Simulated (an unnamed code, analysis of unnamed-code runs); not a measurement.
# Migration in Be2C (Fm-3m): Na_i hop between interstitial places, charge +1

Wanted: path and barrier of a jump of Na in Be2C (Fm-3m) at charge +1. The case: Na_i hop between interstitial places, in a cell of 48 host atoms with 1 Na put in.

Program: the unnamed code. Level of theory: plane-wave PAW DFT, PBE; nudged elastic band between two relaxed defect structures at fixed charge in a uniform background. Results are calculated unless marked as measured.

### 1. The starting structure

The cell holds 49 atoms: 32 Be, 16 C and 1 Na. Cell: a = 7.497 Å, b = 7.497 Å, c = 7.497 Å, α = 109.5°, β = 109.5°, γ = 109.5°. It derives from Be2C (space group Fm-3m). Nearest the centre at fractional (0.250, 0.375, 0.375): Be7 at 1.08 Å, Be22 at 1.08 Å, C38 at 1.53 Å, C39 at 1.53 Å, Na49 at 1.53 Å, Be10 at 2.42 Å, Be11 at 2.42 Å, Be2 at 2.42 Å. The cell carries charge +1.

The cell's shortest repeat is 7.5 Å.

### 2. Relaxation of the start point, charge +1

A barrier is counted from a minimum, so both ends are relaxed first. Small random displacements break the symmetry of the ideal sites, so that the defect can distort if it gains by it. The charge of +1 is set by the electron count, and a uniform background keeps the cell neutral.

Contents of qp1.start/input.yaml:

```yaml
crystal:
  lattice:
    - [-4.32839412, 4.32839412, 4.32839412]
    - [4.32839412, -4.32839412, 4.32839412]
    - [4.32839412, 4.32839412, -4.32839412]
  atoms:
    - { symbol: Be, position: [0.0, 0.0, 0.25] }
    - { symbol: Be, position: [0.0, 0.25, 0.0] }
    - { symbol: Be, position: [0.0, 0.5, 0.75] }
    - { symbol: Be, position: [0.0, 0.75, 0.5] }
    - { symbol: Be, position: [0.25, 0.0, 0.0] }
    - { symbol: Be, position: [0.25, 0.25, 0.75] }
    - { symbol: Be, position: [0.25, 0.5, 0.5] }
    - { symbol: Be, position: [0.25, 0.75, 0.25] }
    - { symbol: Be, position: [0.5, 0.0, 0.75] }
    - { symbol: Be, position: [0.5, 0.25, 0.5] }
    - { symbol: Be, position: [0.5, 0.5, 0.25] }
    - { symbol: Be, position: [0.5, 0.75, 0.0] }
    - { symbol: Be, position: [0.75, 0.0, 0.5] }
    - { symbol: Be, position: [0.75, 0.25, 0.25] }
    - { symbol: Be, position: [0.75, 0.5, 0.0] }
    - { symbol: Be, position: [0.75, 0.75, 0.75] }
    - { symbol: Be, position: [0.0, 0.0, 0.75] }
    - { symbol: Be, position: [0.0, 0.25, 0.5] }
    - { symbol: Be, position: [0.0, 0.5, 0.25] }
    - { symbol: Be, position: [0.0, 0.75, 0.0] }
    - { symbol: Be, position: [0.25, 0.0, 0.5] }
    - { symbol: Be, position: [0.25, 0.25, 0.25] }
    - { symbol: Be, position: [0.25, 0.5, 0.0] }
    - { symbol: Be, position: [0.25, 0.75, 0.75] }
    - { symbol: Be, position: [0.5, 0.0, 0.25] }
    - { symbol: Be, position: [0.5, 0.25, 0.0] }
    - { symbol: Be, position: [0.5, 0.5, 0.75] }
    - { symbol: Be, position: [0.5, 0.75, 0.5] }
    - { symbol: Be, position: [0.75, 0.0, 0.0] }
    - { symbol: Be, position: [0.75, 0.25, 0.75] }
    - { symbol: Be, position: [0.75, 0.5, 0.5] }
    - { symbol: Be, position: [0.75, 0.75, 0.25] }
    - { symbol: C, position: [0.0, 0.0, 0.0] }
    - { symbol: C, position: [0.0, 0.25, 0.75] }
    - { symbol: C, position: [0.0, 0.5, 0.5] }
    - { symbol: C, position: [0.0, 0.75, 0.25] }
    - { symbol: C, position: [0.25, 0.0, 0.75] }
    - { symbol: C, position: [0.25, 0.25, 0.5] }
    - { symbol: C, position: [0.25, 0.5, 0.25] }
    - { symbol: C, position: [0.25, 0.75, 0.0] }
    - { symbol: C, position: [0.5, 0.0, 0.5] }
    - { symbol: C, position: [0.5, 0.25, 0.25] }
    - { symbol: C, position: [0.5, 0.5, 0.0] }
    - { symbol: C, position: [0.5, 0.75, 0.75] }
    - { symbol: C, position: [0.75, 0.0, 0.25] }
    - { symbol: C, position: [0.75, 0.25, 0.0] }
    - { symbol: C, position: [0.75, 0.5, 0.75] }
    - { symbol: C, position: [0.75, 0.75, 0.5] }
    - { symbol: Na, position: [0.5, 0.5, 0.5] }
total_charge: 1
basis:
  ecutwfc: 420
  xc_grid: 2
hamiltonian:
  xc: pbe
kpoints:
  mp_grid: { grid: [1, 1, 1] }
scf:
  occupations: { method: fixed }
  max_iter: 80
output:
  forces: true
relax:
  f_tol: 0.015
  max_steps: 70
  random_displacement: { amplitude: 0.03, seed: 2636 }
```

Command:

```sh
dft run input.yaml --threads 4 --pin off --max-ram 7536MiB --backend cpu --events-out ev --progress --plain --runs-dir out
```

Numbers of over 12 decimals in the logs are rounded to 6 here.

Log:

```text
[... repeated set-up lines and file paths are left out, and long positions are rounded to six places ...]
The last accepted step is kept in <dir> (removed where the run ends without a failure and the disk answers)
Engine: dft, aarch64-unknown-linux-gnu
Pseudopotentials: kind: paw
Pseudopotential: Be, paw, valence charge 2, recommended cutoff 420 eV (normal), Be.paw
Pseudopotential: C, paw, valence charge 4, recommended cutoff 420 eV (normal), C.paw
Pseudopotential: Na, paw, valence charge 9, recommended cutoff 420 eV (normal), Na.paw
Functional definition: PBE
  parameter kappa = 0.804
  parameter beta = 0.066725
  exchange = pbe_x(kappa = kappa, mu = beta*pi^2/3)
  correlation = pbe_c(beta = beta)
Crystal: 49 atoms, lattice volume = 324.370 Å³
Basis set: ecut = 420 eV, 6363 PW (Γ), exchange–correlation on 108×108×108 points (8 copies of the dense FFT grid, shifted against one another)
Bands: 117, of which v1, the nominal top of the filled ones, is band 68 counted from 1 (67 counted from 0)
Symmetry: 1 space group operations
k-points: 1
Non-local potential: Be, projectors of the file, l = 0: 2, l = 1: 2, l = 2: 1
Non-local potential: C, projectors of the file, l = 0: 2, l = 1: 2, l = 2: 1
Non-local potential: Na, projectors of the file, l = 0: 3, l = 1: 2, l = 2: 1
PAW form: soft (Blöchl's): semilocal exchange-correlation on the pseudo side does not see the compensation charge
PAW one-centre angular grid: Be, 110 points (default); XC on 64 Gauss nodes
PAW one-centre angular grid: C, 110 points (default); XC on 64 Gauss nodes
PAW one-centre angular grid: Na, 110 points (default); XC on 64 Gauss nodes
Initial density: superposition of atomic densities (neutral atoms scaled as one to the charged cell's electrons: chi_scale 0, normalization atom), corrected by the library's trained network
Initial wavefunctions: pseudopotential atomic-orbital guess
Functional: x = pbe(κ = 0.804, μ = 0.219515), c = pbe(β = 0.066725)
SCF iter   1: F=—  HF=-8476.418615 eV  |F-HF|=—  |Δ(HF+E_count)|=         —  Δρ=1.10e-2  dr2=9.57e-1  ethr=1.77e-3  ⟨swp⟩=4.0  Hψ=442  notcnv=0  defer=46
preconditioner: auto → Resta (q_TF=auto, 2.360 Å⁻¹)  ε∞=3.9  [insulator: Δε(μ)=1.179 eV  Ē_g=13.698 eV  n_scr=78 (ndim 8)  ℏωp=23.3 eV  f_vac=0.000  ε∞_Penn≈3.9]
SCF iter   2: F=—  HF=-8476.178886 eV  |F-HF|=—  |Δ(HF+E_count)|=   2.40e-1  Δρ=3.46e-3  dr2=1.00e-1  ethr=7.04e-4  ⟨swp⟩=2.0  Hψ=164  notcnv=0  defer=46
SCF iter   3: F=—  HF=-8476.155196 eV  |F-HF|=—  |Δ(HF+E_count)|=   2.37e-2  Δρ=9.64e-4  dr2=2.83e-3  ethr=7.38e-5  ⟨swp⟩=2.0  Hψ=124  notcnv=0  defer=13
automatic band count: iteration 3 solves 83 bands in place of 117: the levels show a gap, and the empty bands left out lie too high to hold charge; the band table lists the bands solved (type scf.n_extra_bands for more)
SCF iter   4: F=—  HF=-8476.154732 eV  |F-HF|=—  |Δ(HF+E_count)|=   4.64e-4  Δρ=2.50e-4  dr2=2.21e-4  ethr=2.08e-6  ⟨swp⟩=2.0  Hψ=161  notcnv=0  defer=13
SCF iter   5: F=—  HF=-8476.154715 eV  |F-HF|=—  |Δ(HF+E_count)|=   1.69e-5  Δρ=6.50e-5  dr2=1.26e-5  ethr=1.63e-7  ⟨swp⟩=2.0  Hψ=141  notcnv=0  defer=13
SCF iter   6: F=-8476.154718 eV  HF=-8476.154717 eV  |F-HF|=4.63e-7  |Δ(HF+E_count)|=   1.90e-6  Δρ=1.89e-5  dr2=1.12e-6  ethr=4.14e-9  ⟨swp⟩=4.0  Hψ=267  notcnv=0
SCF 1 converged in 6 iterations: F = -8476.154718 eV  dr2 = 1.12e-6
  greatest PAW one-centre occupation: 1.013 electrons in one spin orbital (limit 2), on the Na atom at site 48 (counted from 0), in its partial waves of l = 1
relax step   1: F+E_penalty+E_count = -8476.15471768 eV  Δ(F+E_penalty+E_count) = +0.000e0 eV  max|allowed force component| = 3.002e0 eV/Å  Δτ_max = 0.0000 Å  (6 SCF iters, dr2 threshold 5.63e-6 eV, accepted)
[... the SCF cycles and remarks between the steps are left out from here to the last step ...]
relax step   2: F+E_penalty+E_count = -8478.15772541 eV  Δ(F+E_penalty+E_count) = -2.003e0 eV  max|allowed force component| = 1.768e0 eV/Å  Δτ_max = 0.0684 Å  (5 SCF iters, dr2 threshold 1.00e-4 eV, accepted)
relax step   3: F+E_penalty+E_count = -8479.34360425 eV  Δ(F+E_penalty+E_count) = -1.186e0 eV  max|allowed force component| = 1.124e-1 eV/Å  Δτ_max = 0.1136 Å  (5 SCF iters, dr2 threshold 1.00e-4 eV, accepted)
relax step   4: F+E_penalty+E_count = -8479.35214509 eV  Δ(F+E_penalty+E_count) = -8.541e-3 eV  max|allowed force component| = 3.675e-3 eV/Å  Δτ_max = 0.0087 Å  (5 SCF iters, dr2 threshold 7.89e-7 eV, accepted)
iter 1 solved again at ethr=1.71e-11 eV; its pass at ethr=3.10e-3 eV (dr2=2.33e-8 eV) is discarded
SCF iter   1: F=—  HF=-8479.352128 eV  |F-HF|=—  |Δ(HF+E_count)|=         —  Δρ=3.43e-6  dr2=2.34e-8  ethr=1.71e-11  ⟨swp⟩=1.0  Hψ=203  notcnv=0  defer=9
automatic band count: iteration 1 solves 83 bands in place of 117: the levels show a gap, and the empty bands left out lie too high to hold charge; the band table lists the bands solved (type scf.n_extra_bands for more)
SCF iter   2: F=-8479.352145 eV  HF=-8479.352145 eV  |F-HF|=5.24e-10  |Δ(HF+E_count)|=   1.67e-5  Δρ=1.79e-6  dr2=6.59e-9  ethr=1.71e-11  ⟨swp⟩=3.0  Hψ=223  notcnv=0
SCF 5 converged in 2 iterations: F = -8479.352145 eV  dr2 = 6.59e-9
relax step   5: F+E_penalty+E_count = -8479.35214510 eV  Δ(F+E_penalty+E_count) = -5.912e-9 eV  max|allowed force component| = 3.672e-3 eV/Å  Δτ_max = 0.0000 Å  (2 SCF iters, accepted)
SCF converged after 2 iterations
Free energy (F): -8479.352145 eV
Harris-Foulkes:  -8479.352145 eV  (|F-HF|=5.24e-10)
Internal energy: -8479.352145 eV  (E = F + TS)
E sigma→0 (E₀):  -8479.352145 eV
Fermi energy:    10.055002 eV
--- Per-component energies (eV) ---
  E_band       = 288.557796
  E_kinetic    = 2306.708861
  E_local      = -2866.452975  (includes V_loc(G=0)·N_el)
  E_nonlocal   = 681.637293
  E_hartree    = 1030.041422
  E_xc         = -1465.525095
  E_vxc        = -1702.533243  (∫ρ·V_xc dr)
  E_paw        = -3758.226461  (= ΣΔE_a)
  E_vpaw       = -190.884953  (= ΣTr[D̂ρ^β])
  E_aug_tail   = 0.000141  (compensation charges beyond the density's cutoff)
  E_ewald      = -4407.535332
  E_smearing   = -0.000000  (= −TS)
  E_closure    = -0.000000  (closes the sum)
  E_deformation_potential = 20.338092  (in the stress; not in F)
  Σ components = -8479.352145   (vs F -8479.352145, Δ=0.00e0)
--- Forces (eV/Å), atoms counted from 1 ---
  atom   1  Be     0.00023628    -0.00000036    -0.00207300
  atom   2  Be     0.00068183    -0.00188559     0.00051677
  [... 4 atoms left out ...]
  atom   7  Be    -0.00012725     0.00040312     0.00284106
  [... 3 atoms left out ...]
  atom  11  Be    -0.00049082     0.00074287    -0.00227607
  [... 6 atoms left out ...]
  atom  18  Be    -0.00040329     0.00052278    -0.00178506
  atom  19  Be    -0.00060905    -0.00218638    -0.00016269
  [... 2 atoms left out ...]
  atom  22  Be     0.00245559     0.00028819    -0.00073893
  [... 4 atoms left out ...]
  atom  27  Be    -0.00058557    -0.00190774     0.00093663
  [... 10 atoms left out ...]
  atom  38  C     -0.00139776     0.00207077    -0.00326486
  atom  39  C      0.00107430    -0.00300513    -0.00130214
  [... 9 atoms left out ...]
  atom  49  Na    -0.00085175     0.00032552     0.00158157
  max |Σ_I F_I| component: 3.65e-6 eV/Å
--- Relaxed structure (5 steps of the walk, 5 accepted, 0 SCFs on fresh bases) ---
  F+E_penalty+E_count = -8479.35214510 eV   max|allowed force component| = 3.672e-3 eV/Å
  atoms:
    - { symbol: Be, position: [-0.002703, -0.002858, 0.250525] }
    - { symbol: Be, position: [-0.002731, 0.250884, -0.003245] }
    [... 4 atoms left out ...]
    - { symbol: Be, position: [0.228913, 0.499866, 0.499583] }
    [... 3 atoms left out ...]
    - { symbol: Be, position: [0.500161, 0.500065, 0.228482] }
    [... 6 atoms left out ...]
    - { symbol: Be, position: [-0.002754, 0.246157, 0.499593] }
    - { symbol: Be, position: [-0.002701, 0.499984, 0.245839] }
    [... 2 atoms left out ...]
    - { symbol: Be, position: [0.229017, 0.228797, 0.228392] }
    [... 4 atoms left out ...]
    - { symbol: Be, position: [0.500153, 0.499961, 0.770775] }
    [... 10 atoms left out ...]
    - { symbol: C, position: [0.245466, 0.245361, 0.499597] }
    - { symbol: C, position: [0.245502, 0.499968, 0.244949] }
    [... 9 atoms left out ...]
    - { symbol: Na, position: [0.500103, 0.499974, 0.499604] }
```

It took 4.2 s on 4 threads of Arm Neoverse V2, shared host; peak memory 0.44 GiB.

Step by step:

| step | energy less that of the first step (eV) | largest force component (eV/Å) |
| --- | --- | --- |
| 1 | 0.0000 | 3.0022 |
| 2 | -2.0030 | 1.7684 |
| 3 | -3.1889 | 0.1124 |
| 4 | -3.1974 | 0.0037 |
| 5 | -3.1974 | 0.0037 |

The atoms that moved most (Å, from the sites as typed, ahead of the random displacement, the mean shift of all atoms taken out):

| atom | dx | dy | dz | length |
| --- | --- | --- | --- | --- |
| Be28 | 0.092 | -0.092 | 0.091 | 0.159 |
| Be7 | 0.091 | -0.091 | -0.092 | 0.159 |
| Be27 | 0.092 | 0.092 | -0.092 | 0.159 |
| Be16 | 0.091 | 0.092 | 0.092 | 0.159 |
| Be10 | -0.092 | 0.092 | -0.091 | 0.159 |
| Be22 | -0.092 | -0.091 | -0.091 | 0.159 |
| Be11 | -0.091 | -0.092 | 0.092 | 0.159 |
| Be31 | -0.092 | 0.091 | 0.092 | 0.159 |

Neighbours of Na49 at the end:

| atom | distance (Å) |
| --- | --- |
| Be7 | 2.033 |
| Be27 | 2.033 |
| Be22 | 2.033 |
| Be28 | 2.033 |
| Be16 | 2.033 |
| Be10 | 2.033 |
| Be11 | 2.033 |
| Be31 | 2.033 |

This step gave:

```
free energy                                                                                       : -8479.3521 eV
largest move from the ideal geometry of this structure, a common shift of the far atoms taken out : 0.1588 Å
```

The relaxation gained 3.197 eV and ended with a largest force component of 0.0037 eV/Å.

### 3. Relaxation of the end point, charge +1

The end point is relaxed in the same cell and settings, so that the two energies compare.

Contents of qp1.end/input.yaml:

```yaml
crystal:
  lattice:
    - [-4.32839412, 4.32839412, 4.32839412]
    - [4.32839412, -4.32839412, 4.32839412]
    - [4.32839412, 4.32839412, -4.32839412]
  atoms:
    - { symbol: Be, position: [0.0, 0.0, 0.25] }
    - { symbol: Be, position: [0.0, 0.25, 0.0] }
[... 4 atom lines left out ...]
    - { symbol: Be, position: [0.25, 0.5, 0.5] }
[... 2 atom lines left out ...]
    - { symbol: Be, position: [0.5, 0.25, 0.5] }
    - { symbol: Be, position: [0.5, 0.5, 0.25] }
[... 6 atom lines left out ...]
    - { symbol: Be, position: [0.0, 0.25, 0.5] }
[... 3 atom lines left out ...]
    - { symbol: Be, position: [0.25, 0.25, 0.25] }
[... 4 atom lines left out ...]
    - { symbol: Be, position: [0.5, 0.5, 0.75] }
    - { symbol: Be, position: [0.5, 0.75, 0.5] }
[... 9 atom lines left out ...]
    - { symbol: C, position: [0.25, 0.25, 0.5] }
    - { symbol: C, position: [0.25, 0.5, 0.25] }
[... 9 atom lines left out ...]
    - { symbol: Na, position: [0.0, 0.25, 0.25] }
total_charge: 1
basis:
  ecutwfc: 420
  xc_grid: 2
hamiltonian:
  xc: pbe
kpoints:
  mp_grid: { grid: [1, 1, 1] }
scf:
  occupations: { method: fixed }
  max_iter: 80
output:
  forces: true
relax:
  f_tol: 0.015
  max_steps: 70
  random_displacement: { amplitude: 0.03, seed: 2636 }
```

Log:

```text
[...]
Crystal: 49 atoms, lattice volume = 324.370 Å³
Basis set: ecut = 420 eV, 6363 PW (Γ), exchange–correlation on 108×108×108 points (8 copies of the dense FFT grid, shifted against one another)
Bands: 117, of which v1, the nominal top of the filled ones, is band 68 counted from 1 (67 counted from 0)
Symmetry: 1 space group operations
k-points: 1
[...]
SCF iter   1: F=—  HF=-8476.530277 eV  |F-HF|=—  |Δ(HF+E_count)|=         —  Δρ=1.11e-2  dr2=9.78e-1  ethr=1.77e-3  ⟨swp⟩=4.0  Hψ=443  notcnv=0  defer=46
[...]
SCF iter   6: F=-8476.260911 eV  HF=-8476.260911 eV  |F-HF|=4.88e-7  |Δ(HF+E_count)|=   2.05e-6  Δρ=1.90e-5  dr2=1.11e-6  ethr=4.14e-9  ⟨swp⟩=4.0  Hψ=266  notcnv=0
SCF 1 converged in 6 iterations: F = -8476.260911 eV  dr2 = 1.11e-6
[...]
atom  49  Na     0.00095867    -0.00096248     0.00148745
  max |Σ_I F_I| component: 5.87e-6 eV/Å
--- Relaxed structure (5 steps of the walk, 5 accepted, 0 SCFs on fresh bases) ---
  F+E_penalty+E_count = -8479.35214327 eV   max|allowed force component| = 7.998e-3 eV/Å
  atoms:
    - { symbol: Be, position: [0.000151, -0.021213, 0.249580] }
    - { symbol: Be, position: [7.471550048787634e-5, 0.249952, -0.021600] }
    [... 4 atoms left out ...]
    - { symbol: Be, position: [0.271294, 0.521149, 0.520768] }
    [... 3 atoms left out ...]
    - { symbol: Be, position: [0.502992, 0.503761, 0.249603] }
    [... 6 atoms left out ...]
    - { symbol: Be, position: [0.000124, 0.249959, 0.520774] }
    - { symbol: Be, position: [0.000166, 0.521155, 0.249595] }
    [... 2 atoms left out ...]
    - { symbol: Be, position: [0.271303, 0.249994, 0.249579] }
    [... 4 atoms left out ...]
    - { symbol: Be, position: [0.502971, 0.499041, 0.752454] }
    [... 10 atoms left out ...]
    - { symbol: C, position: [0.254729, 0.249962, 0.504212] }
    - { symbol: C, position: [0.254738, 0.504584, 0.249605] }
    [... 9 atoms left out ...]
    - { symbol: Na, position: [0.000116, 0.249943, 0.249596] }
[key lines of the parts left out:]
SCF converged after 2 iterations
Free energy (F): -8479.352143 eV
Fermi energy:    10.054972 eV
```

It took 4.2 s on 4 threads; peak memory 0.44 GiB.

The steps of the relaxation:

| step | energy less that of the first step (eV) | largest force component (eV/Å) |
| --- | --- | --- |
| 1 | 0.0000 | 3.0736 |
| 2 | -1.9278 | 1.8112 |
| 3 | -3.0859 | 0.1575 |
| 4 | -3.0912 | 0.0080 |
| 5 | -3.0912 | 0.0080 |

The atoms that moved most (Å, from the sites as typed, ahead of the random displacement, the mean shift of all atoms taken out):

| atom | dx | dy | dz | length |
| --- | --- | --- | --- | --- |
| Be1 | -0.092 | 0.092 | -0.091 | 0.159 |
| Be18 | 0.092 | 0.092 | -0.092 | 0.159 |
| Be29 | -0.092 | -0.092 | -0.092 | 0.159 |
| Be22 | -0.092 | 0.091 | 0.092 | 0.159 |
| Be7 | 0.092 | 0.092 | 0.092 | 0.159 |
| Be14 | 0.092 | -0.092 | -0.091 | 0.159 |
| Be2 | -0.092 | -0.092 | 0.091 | 0.159 |
| Be19 | 0.092 | -0.092 | 0.092 | 0.159 |

Neighbours of Na49 at the end:

| atom | distance (Å) |
| --- | --- |
| Be1 | 2.033 |
| Be18 | 2.033 |
| Be29 | 2.033 |
| Be22 | 2.033 |
| Be14 | 2.033 |
| Be2 | 2.033 |
| Be7 | 2.033 |
| Be19 | 2.033 |

Read from the output:

```
free energy                                                                                       : -8479.3521 eV
largest move from the ideal geometry of this structure, a common shift of the far atoms taken out : 0.1588 Å
```

The relaxation gained 3.091 eV and ended with a largest force component of 0.0080 eV/Å. The end lies within 1 meV of the start.

(Continued in part 2 of 2.)

[Logs are printed without paths, hosts, clocks, repeated set-up lines and the standing remarks that a program may print on its own settings, such as how far it seeks lower states.]

[Hosts, paths, dates, database ids (printed as entryN), source tags and the programs' standing remarks are cut or masked in the printed files.]
